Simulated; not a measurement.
# SiC with a Si vacancy: unfolded bands, part 2 of 2

Wanted: the spectral function A(k,E) of SiC with a Si vacancy along the parent's path.

DFT, LDA, plane-wave PAW, default files, scalar-relativistic.

So far, gap on the path (eV): step 2 (the host crystal) 1.32.

## 4. Unfolding onto the small cell

The supercell folds the bands of 8 small cells together. Projecting each state on the small cell's wave vectors undoes that and gives the initial-state part of what angle-resolved photoemission maps, without matrix elements.

Input file input.yaml:

```yaml
crystal:
  lattice:
    - [0.0, -4.358, -4.358]
    - [4.358, 4.358, 0.0]
    - [4.358, 0.0, 4.358]
  atoms:
    - { symbol: Si, position: [0.5032849032, 0.0032849032, -0.0032849032] }
    - { symbol: Si, position: [0.5, 0.5, 0.0] }
    - { symbol: Si, position: [0.5032849032, 0.0032849032, 0.5032849032] }
    - { symbol: Si, position: [0.5032849032, 0.4967150968, 0.5032849032] }
    - { symbol: Si, position: [-0.0032849032, 0.0032849032, -0.0032849032] }
    - { symbol: Si, position: [-0.0032849032, 0.4967150968, -0.0032849032] }
    - { symbol: Si, position: [-0.0032849032, 0.4967150968, 0.5032849032] }
    - { symbol: C, position: [0.1368538365, 0.4105615095, 0.3631461635] }
    - { symbol: C, position: [0.1368538365, 0.8631461635, 0.3631461635] }
    - { symbol: C, position: [0.1254566443, 0.3751522148, 0.8751522148] }
    - { symbol: C, position: [0.1368538365, 0.8631461635, 0.9105615095] }
    - { symbol: C, position: [0.6248477852, 0.3751522148, 0.3745433557] }
    - { symbol: C, position: [0.5894384905, 0.8631461635, 0.3631461635] }
    - { symbol: C, position: [0.6248477852, 0.3751522148, 0.8751522148] }
    - { symbol: C, position: [0.6248477852, 0.8745433557, 0.8751522148] }
kpoints:
  mp_grid: { grid: [6, 6, 6] }
scf:
  occupations: { method: fermi_dirac, width: 0.05 }
  n_extra_bands: 17
hamiltonian:
  xc: lda
  pseudopotentials: { kind: paw }
output:
  forces: true
  stress: true
  dos:
    projected: true
    de: 0.05
    e_range: [-30, 12]
    method: { smearing: { sigma: 0.1, scheme: gaussian } }
  eigenstates:
    kpoints:
      - [0.0, 0.0, 0.0]
      - [0.1, 0.0, -0.1]
      - [0.2, 0.0, -0.2]
      - [0.3, 0.0, -0.3]
      - [0.4, 0.0, -0.4]
      - [0.5, 0.0, -0.5]
      # [... 31 more points ...]
      - [0.0, 0.25, 0.25]
      - [0.0, 0.125, 0.125]
    e_range: [-9.0, 4.0]
    unfold: { supercell_matrix: [[-2, 0, 0], [0, 0, 2], [0, 2, 0]] }
```

On the command line:

```bash
> dft run input.yaml --threads 4 --pin off --max-ram 10240MiB --backend cpu --events-out ev --progress --plain --runs-dir out
```

Numbers of over 12 decimals in the logs are rounded to 6 here.

The log of the run:

```text
[...]
Crystal: 15 atoms, lattice volume = 165.536 Å³
Basis set: ecut = 420 eV, 3287 PW (Γ)
Bands: 47, of which v1, the nominal top of the filled ones, is band 30 counted from 1 (29 counted from 0)
Symmetry: 24 space group operations
[...]
k-points: 16 of 216 (time reversal used)
[...]
SCF iter   1: F=—  HF=-6201.715110 eV  |F-HF|=—  |Δ(HF+E_count)|=         —  Δρ=7.02e-3  dr2=9.12e-2  ethr=1.77e-3  ⟨swp⟩=6.5  Hψ=3660  notcnv=0  defer=60
[...]
SCF iter   7: F=-6201.686405 eV  HF=-6201.686405 eV  |F-HF|=4.91e-8  |Δ(HF+E_count)|=   4.69e-7  Δρ=4.92e-6  dr2=9.02e-8  ethr=1.67e-10  ⟨swp⟩=11.4  Hψ=4247  notcnv=0
SCF 1 converged in 7 iterations: F = -6201.686405 eV  dr2 = 9.02e-8
[...]
NSCF: frozen V_eff on 39 k-points
SCF converged after 7 iterations
Free energy (F): -6201.686405 eV
[...]
Internal energy: -6201.668731 eV  (E = F + TS)
E sigma→0 (E₀):  -6201.677568 eV
Entropy (-TS):   -0.017674 eV (-1.178 meV/atom)
Fermi energy:    8.813567 eV
[...]
--- Forces (eV/Å), atoms counted from 1 ---
  atom   1  Si    -0.00000000    -0.00000000    -0.00121885
  atom   2  Si    -0.00000000    -0.00000000     0.00000000
  atom   3  Si     0.00121885    -0.00000000     0.00000000
  atom   4  Si    -0.00000000    -0.00121885     0.00000000
  atom   5  Si    -0.00000000     0.00121885    -0.00000000
  atom   6  Si    -0.00121885    -0.00000000     0.00000000
  atom   7  Si    -0.00000000    -0.00000000     0.00121885
  atom   8  C     -0.00102173    -0.00102173     0.00102173
  atom   9  C      0.00102173     0.00102173     0.00102173
  atom  10  C     -0.00238534     0.00238534     0.00238534
  atom  11  C     -0.00102173     0.00102173    -0.00102173
  atom  12  C      0.00238534    -0.00238534     0.00238534
  atom  13  C      0.00102173    -0.00102173    -0.00102173
  atom  14  C     -0.00238534    -0.00238534    -0.00238534
  atom  15  C      0.00238534     0.00238534    -0.00238534
  max |Σ_I F_I| component: 6.83e-16 eV/Å
--- Stress (GPa, compression-positive) ---
       -2.569810       0.000000       0.000000
        0.000000      -2.569810       0.000000
       -0.000000       0.000000      -2.569810
  P = ⅓ Tr σ = -2.5698 GPa (-25.698 kbar)
--- Band table (eV; the first three rows and the last of 16) ---
  k-point 0: bands = [... 26 lower, 7.2958, 7.2958, 7.2958, 9.3581, 9.3581, 9.3581, 10.0507, 10.0507, ... 13 higher]
  k-point 1: bands = [... 26 lower, 6.6979, 7.2384, 7.2384, 9.0644, 9.3948, 9.3948, 10.3820, 10.4064, ... 13 higher]
  k-point 2: bands = [... 26 lower, 6.4413, 7.1731, 7.1731, 8.2325, 9.3773, 9.3773, 11.1113, 11.1633, ... 13 higher]
  k-point 15: bands = [... 26 lower, 6.0932, 6.6403, 6.6562, 7.7572, 8.9316, 9.0833, 12.7688, 12.7969, ... 13 higher]
```

The job ended after 13 s (4 threads of Arm Neoverse V1, shared host; peak memory 0.61 GiB).

Numbers from this step:

- pressure: -2.570 GPa
- zero of energy: Fermi level
- share of occupied states in no projected shell: 0.0097 of the occupied states in the window
- DOS at the Fermi level: 2.064 states/eV/cell

A(k,E), total over k along the path and E. Zero: Fermi level.

Ten even steps from '0' (0.01 eV⁻¹) to '9' (1.95 eV⁻¹), each cell a mean:
```
000013103100000000000000000011
100002442000000011000000000014
210000220000000122211100000002
543211111000122355432211100001
121000000000001211100000000000
001000000000001100010000000000
211100000000011112111100000000
961100000000112479755432000000
266200000000122342322465100000
025720000001322420223224300000
003573100233212300111101310000
001138644331003100010101220014
001224784210022100020001221048
000211233100122000000000222163
000110003000122000001000123440
000020001200121000001000034600
000010000231220000000000014200
000011000124320000002000001000
000001000013200000001000001000
000002000123200000000200012100
000000101222000000000200133310
000000232110000000000132310133
```
Columns: k along the path (Å⁻¹) from 0 to 6.47 (not evenly spaced); rows upwards: E (eV) from -8.7 to 2.11.

Peaks of A(k,E) at the labelled points: for each region the eleven nearest the zero at most, each over 6 % of that point's highest, less those above the energy where the solved bands run out; weight and spread sum the levels within three half widths or 0.3 eV, so near peaks share levels. Peaks of the spectral function:

```tsv
point	weight on	E (eV)	A (1/eV)	weight near the peak	rms spread of levels (eV)
Γ	total	-1.52	2.775	1.733	0.01
Γ	total	0.54	1.468	0.88	0
Γ	total	1.22	0.666	0.34	0
X	total	-4.02	2.004	1.959	0.209
X	total	-3.76	1.766	1.78	0.162
X	total	0.56	0.516	0.256	0
X	total	1.24	1.309	0.798	0
U	total	-8.46	0.552	0.306	0.011
U	total	-7.7	0.818	0.469	0
U	total	-6.86	0.419	0.172	0.016
U	total	-6.2	1.203	0.725	0
U	total	-4.12	0.377	0.237	0.146
U	total	-3.3	1.188	0.795	0.101
U	total	-1.68	0.091	0.034	0
U	total	-0.56	0.133	0.066	0
U	total	0.16	0.132	0.131	0.199
U	total	0.54	0.166	0.131	0.199
K	total	-8.46	0.552	0.306	0.011
K	total	-7.7	0.818	0.469	0
K	total	-6.86	0.419	0.172	0.016
K	total	-6.2	1.203	0.725	0
K	total	-4.12	0.377	0.237	0.146
K	total	-3.3	1.188	0.795	0.101
K	total	-1.68	0.091	0.034	0
K	total	-0.56	0.133	0.066	0
K	total	0.16	0.132	0.131	0.199
K	total	0.54	0.166	0.131	0.199
L	total	-4.38	0.205	0.113	0.101
L	total	-3.72	0.27	0.146	0.084
L	total	-1.98	1.456	1.508	0.273
L	total	0.54	0.563	0.338	0
L	total	1.22	0.16	0.067	0
W	total	-8.06	0.843	0.495	0
W	total	-7.46	0.46	0.212	0
W	total	-6.64	0.418	0.181	0
W	total	-5.6	2.048	1.413	0.11
W	total	-4.52	0.478	0.311	0.16
W	total	-2.56	0.179	0.124	0.154
W	total	-1.4	0.176	0.107	0.122
W	total	0.32	0.17	0.102	0
```

The DOS has structure finer than the step of the table below, so its rows give means over 1 eV, whole bins alone (the curve runs from -17.7 to 5.97 eV). Peaks (eV: height): total -3.7: 10.4, -3.0: 11.1, -2.5: 9.33, 0.5: 9.18; C 2p -3.7: 6.84, -3.0: 7.91, -2.5: 6.96, 0.5: 8.65; Si 3p -10.9: 2.98, -3.7: 2.98, 4.3: 3.11, 4.6: 3.10; C 2s -13.7: 1.26, -12.3: 3.02, -11.5: 3.29, -10.9: 4.90; Si 3s -12.3: 1.14, -8.2: 1.78, -7.8: 1.94, 5.5: 1.14.

The DOS by E, zero at the Fermi level; means over each step; values in states/eV/cell:

```tsv
E (eV)	total	C 2p	Si 3p	C 2s	Si 3s
-17	0	0	0	0	0
-16	0.444	0.0180	0.0466	0.174	0.202
-15	1.68	0.126	0.347	0.611	0.585
-14	2.48	0.228	0.649	0.916	0.667
-13	3.29	0.287	0.870	1.37	0.739
-12	3.58	0.275	0.978	1.68	0.623
-11	4.53	0.211	1.47	2.49	0.330
-10	0.00514	9.0e-4	0.00147	0.00222	5.3e-4
-9	1.02	0.507	0.230	0.0465	0.226
-8	5.64	2.75	1.02	0.478	1.36
-7	3.44	1.67	0.780	0.480	0.482
-6	4.04	2.20	1.14	0.334	0.335
-5	5.23	3.06	1.56	0.255	0.308
-4	8.23	5.31	2.32	0.295	0.223
-3	8.75	6.21	1.94	0.329	0.135
-2	5.56	4.36	0.955	0.0876	0.0432
-1	1.60	1.45	0.0417	0.0432	0.00338
0	3.42	3.17	0.0779	0.0480	0.00601
1	1.18	1.02	0.0746	0.0327	0.00365
2	1.18	0.110	0.563	0.272	0.0405
3	2.77	0.409	1.24	0.452	0.150
4	4.53	0.918	1.81	0.408	0.410
5	5.55	1.02	2.06	0.554	0.769
```

This run's widths, added to any smearing of the DOS itself: Gaussian 0.3 eV, Lorentzian 0.2 eV plus 0.05 an eV of depth. Table of intensity by binding energy, zero at the Fermi level; values in % of the maximum within 13 eV:

```tsv
binding energy (eV)	21.2 eV	60 eV	100 eV	1486.7 eV	5414.7 eV
-1	1.71	1.80	1.86	1.15	0.962
0	11.1	10.2	9.37	2.93	2.01
1	31.7	28.8	25.9	6.66	4.06
2	73.4	69.4	65.8	21.8	13.0
3	99.8	99.7	99.5	44.2	29.2
4	81.7	85.1	88.2	47.8	34.7
5	50.5	55.5	60.1	43.1	36.6
6	40.3	47.0	53.0	46.4	42.5
7	32.6	41.5	49.1	57.4	58.6
8	40.0	50.6	59.7	87.3	99.4
9	12.7	17.6	21.5	30.3	32.9
10	3.98	11.5	17.2	23.5	21.2
11	7.67	43.1	69.7	95.0	79.5
12	-	35.1	56.3	86.8	80.8
13	-	33.1	52.9	88.2	86.5
14	-	23.1	36.7	65.6	67.1
15	-	16.1	25.8	50.4	53.7
16	-	6.88	11.0	22.4	24.3
17	-	2.39	3.73	6.91	7.27
```

Maxima picked by a test of local sharpness, so broad peaks and shoulders can be missing; peaks within 0.45 eV of a curve's cut are left out. Valence peaks, by row:

```tsv
photon energy (eV)	binding energy (eV)	height (% of the maximum within 13 eV)	main shell	its share (%)
21.2	7.9	40.48	C 2p	92.26
21.2	5.2	51.55	C 2p	94.97
21.2	3	100	C 2p	97.04
21.2	0.9	33.8	C 2p	98.95
60	12.45	37.8	C 2s	64.37
60	11.15	44.33	C 2s	70.56
60	7.9	51.33	C 2p	62.11
60	5.2	57.29	C 2p	72.8
60	3.7	90.1	C 2p	80.07
60	3.05	100	C 2p	82.55
60	0.9	30.5	C 2p	93.42
100	12.45	60.6	C 2s	66.39
100	11.15	71.58	C 2s	72.25
100	7.9	60.64	C 2p	44.05
100	5.2	62.45	C 2p	55.96
100	3.75	92.5	C 2p	65.14
100	3.05	100	C 2p	69.18
100	0.9	27.34	C 2p	87.33
1487	12.55	97.47	C 2s	51.46
1487	11.25	100	C 2s	64.12
1487	7.95	88.07	Si 3s	69.97
1487	6.1	46.75	Si 3s	45.32
1487	5.3	47.08	Si 3s	41.31
1487	3.9	47.92	Si 3p	41.83
1487	3.15	45.11	Si 3p	41.3
1487	0.9	6.771	C 2s	34.54
5415	12.6	93.63	Si 3s	56.42
5415	11.4	87.53	C 2s	52.45
5415	7.95	100	Si 3s	84.32
5415	5.3	40.94	Si 3s	65
5415	4.4	36.24	Si 3s	57.65
5415	3.15	30.12	Si 3s	43.03
```

Shapes are the site's partial DOS without matrix elements, which overweights lines from ligand s bands. The intensity by emission energy less the core level's binding energy, zero at the Fermi level; read off at these points; values in % of the unpolarised maximum:

```tsv
emission energy less the core level's binding energy (eV)	Si K-beta	Si L2,3	C K
-17.50	2.54	3.00	0.299
-17.00	3.35	4.63	0.376
-16.50	4.79	8.64	0.520
-16.00	7.56	19.2	0.845
-15.50	12.1	34.1	1.46
-15.00	17.7	43.4	2.19
-14.50	23.2	47.4	2.87
-14.00	28.4	49.8	3.46
-13.50	33.5	50.9	3.91
-13.00	39.9	58.7	4.64
-12.72	43.0	61.3	4.88
-12.50	44.4	59.4	4.83
-12.00	45.0	46.7	4.46
-11.50	50.2	43.7	4.84
-11.22	52.5	37.3	4.59
-11.00	50.8	29.7	4.08
-10.50	34.0	14.1	2.79
-10.00	19.5	8.80	2.75
-9.50	16.5	11.5	4.71
-9.00	22.1	27.3	11.7
-8.50	33.8	65.8	26.2
-8.00	42.4	99.6	38.1
-7.50	43.1	72.3	33.7
-7.00	43.7	47.2	30.0
-6.50	48.6	33.4	30.3
-6.00	58.8	31.1	38.0
-5.50	67.8	29.3	44.5
-5.00	74.8	26.2	49.1
-4.50	86.3	23.5	63.2
-4.00	98.5	20.2	81.4
-3.82	99.9	18.5	85.4
-3.50	98.0	15.6	88.9
-3.00	88.4	13.0	99.8
-2.50	70.5	7.77	89.4
-2.00	49.7	5.36	73.7
-1.50	26.0	1.60	36.7
-1.00	11.9	1.11	30.4
-0.50	7.10	0.920	21.8
0.00	4.76	0.671	10.1
0.50	3.30	0.467	2.01
1.00	2.53	0.407	1.10
```

Sums over each group's atoms; left-over states aren't shared out by site. Site centres, by row:

```tsv
group	element	shell	occupied states	centre of occupied part (eV)	centre up to the window's top (eV)
Si1	Si	3s	5.357	-10.13	-6.827
Si1	Si	3p	12.33	-7.078	-3.635
Si2	Si	3s	0.9084	-10	-5.95
Si2	Si	3p	2.03	-7.124	-3.297
C8	C	2s	5.049	-10.27	-8.083
C8	C	2p	13.84	-4.173	-2.767
C10	C	2s	4.564	-11.31	-8.2
C10	C	2p	15.27	-4.829	-3.877
```

Shapes are the site's partial DOS without matrix elements, which overweights lines from ligand s bands. Emission peaks, by row:

```tsv
line	energy (eV)	height (%)
Si K-beta	-11.2	52.5
Si K-beta	-7.75	43.37
Si K-beta	-3.8	100
Si L2,3	-12.7	61.3
Si L2,3	-8	100
Si L2,3	-5.35	29.6
C K	-7.95	38.43
C K	-3	100
C K	-0.85	32.07
```

The spectra weight each projected shell by its atomic cross section (Dirac–Hartree–Slater) and angular factor, for unpolarised light with the analyser at 54.7° from the beam. Broadening, on top of any smearing of the DOS itself: a Gaussian of 0.3 eV and a Lorentzian of 0.2 eV plus 0.05 times the binding energy (full widths), Fermi edge at 77 K. Curves are cut 10 eV under the photon energy, above any shell that the free atom's threshold puts out of reach, or at the lower edge of the window: 11.2 eV at 21.2 eV, 17.8 eV at 60 eV, 17.8 eV at 100 eV, 17.8 eV at 1486.7 eV and 17.8 eV at 5414.7 eV. Dipole terms alone, which is rough above 3 keV; no background, satellites or final-state effects.

Share of each shell in the spectrum's area (%), by photon energy:

```tsv
shell	21.2 eV	60 eV	100 eV	1486.7 eV	5414.7 eV
Si 3s	0.5	5.7	8.6	42.3	61.7
Si 3p	2.0	12.0	18.3	16.0	7.1
C 2s	3.0	22.7	31.4	38.1	30.4
C 2p	94.5	59.6	41.8	3.6	0.8
```

States with weight above 0.08 nearest the zero at Γ of the zone, within the window kept, -8.9 to 2.2 eV (levels that the program groups as degenerate share a row):

```tsv
E (eV)	weight, total
-1.52	1.73
0.55	0.88
1.24	0.34
```

States with weight above 0.08 nearest the zero at X of the zone, within the window kept, -8.9 to 2.2 eV (levels that the program groups as degenerate share a row):

```tsv
E (eV)	weight, total
-8.87	0.09
-8.69	0.66
-4.39	0.18
-4.04	0.99
-3.72	0.79
0.55	0.26
1.24	0.80
```

States with weight above 0.08 nearest the zero at U of the zone, within the window kept, -8.9 to 2.2 eV (levels that the program groups as degenerate share a row):

```tsv
E (eV)	weight, total
-8.46	0.30
-7.70	0.47
-6.88	0.15
-6.20	0.72
-4.10	0.10
-3.31	0.69
```

States with weight above 0.08 nearest the zero at K of the zone, within the window kept, -8.9 to 2.2 eV (levels that the program groups as degenerate share a row):

```tsv
E (eV)	weight, total
-8.46	0.30
-7.70	0.47
-6.88	0.15
-6.20	0.72
-4.10	0.10
-3.31	0.69
```

The largest force component on a free atom is 0.002 eV/Å, so the atoms are at rest for these settings too. At the Fermi level the DOS is 2.06 states/eV a cell, and on the broadened curves C 2p holds 91 % of the total there.

## 5. Outcome

| Property | Result |
| --- | --- |
| least gap of the main run, on its meshes and path | under 0.05 eV or none |
| weight of the stored levels near the edges (6 eV each way at most) held by levels of under half a state | 48 %, in 9.6 levels a point |
| strongest listed peak within 13 eV of the zero, at 1486.7 eV | 11.2 eV binding, mostly C 2s |
| strongest listed peak within 13 eV of the zero, at 21.2 eV | 3.0 eV binding, mostly C 2p |

In SiC with a Si vacancy, 27 % of the unfolded weight of the stored levels near the edges (6 eV each way at most) lies in levels of weight 0.8 or more, which follow one band of the small cell, and 48 % in levels under 0.5; close or degenerate levels can share a band's weight without a visible splitting, and the cell has no clear gap on its mesh. At 21.2 eV the valence spectrum has its highest listed peaks within 10.8 eV at 0.9 eV (C 2p), 3.0 eV (C 2p), 5.2 eV (C 2p) and 7.9 eV (C 2p). At 1486.7 eV the valence spectrum has its highest listed peaks within 13 eV at 3.9 eV (mixed, Si 3p leading), 5.3 eV (mixed, Si 3s leading), 8.0 eV (Si 3s), 11.2 eV (C 2s) and 12.6 eV (C 2s). The shell named is the one with most of the intensity, cross sections included, not always the one with most states there. In the main run, from 1486.7 eV towards hard X-rays the Si 3s share grows by 19 points, as its cross section falls more slowly with photon energy than those of the shells it gains on. Point labels of the unfolded spectra are those of the small cell's ideal zone; band tables of other cells use their own zones, and a strained cell shifts the points a little. One cell of 15 atoms and one direction of each star were sampled; over many such cells the split levels would merge into broadened bands.

[Logs are printed without paths, hosts, clocks, repeated set-up lines and the standing remarks that a program may print on its own settings, such as how far it seeks lower states.]

[Hosts, paths, dates, database ids (printed as entryN), source tags and the programs' standing remarks are cut or masked in the printed files.]

[Maps of the electrostatic potential energy from the program leave out the sawtooth potential of an applied field or a dipole correction, so their vacuum need not be flat; work functions include it.]
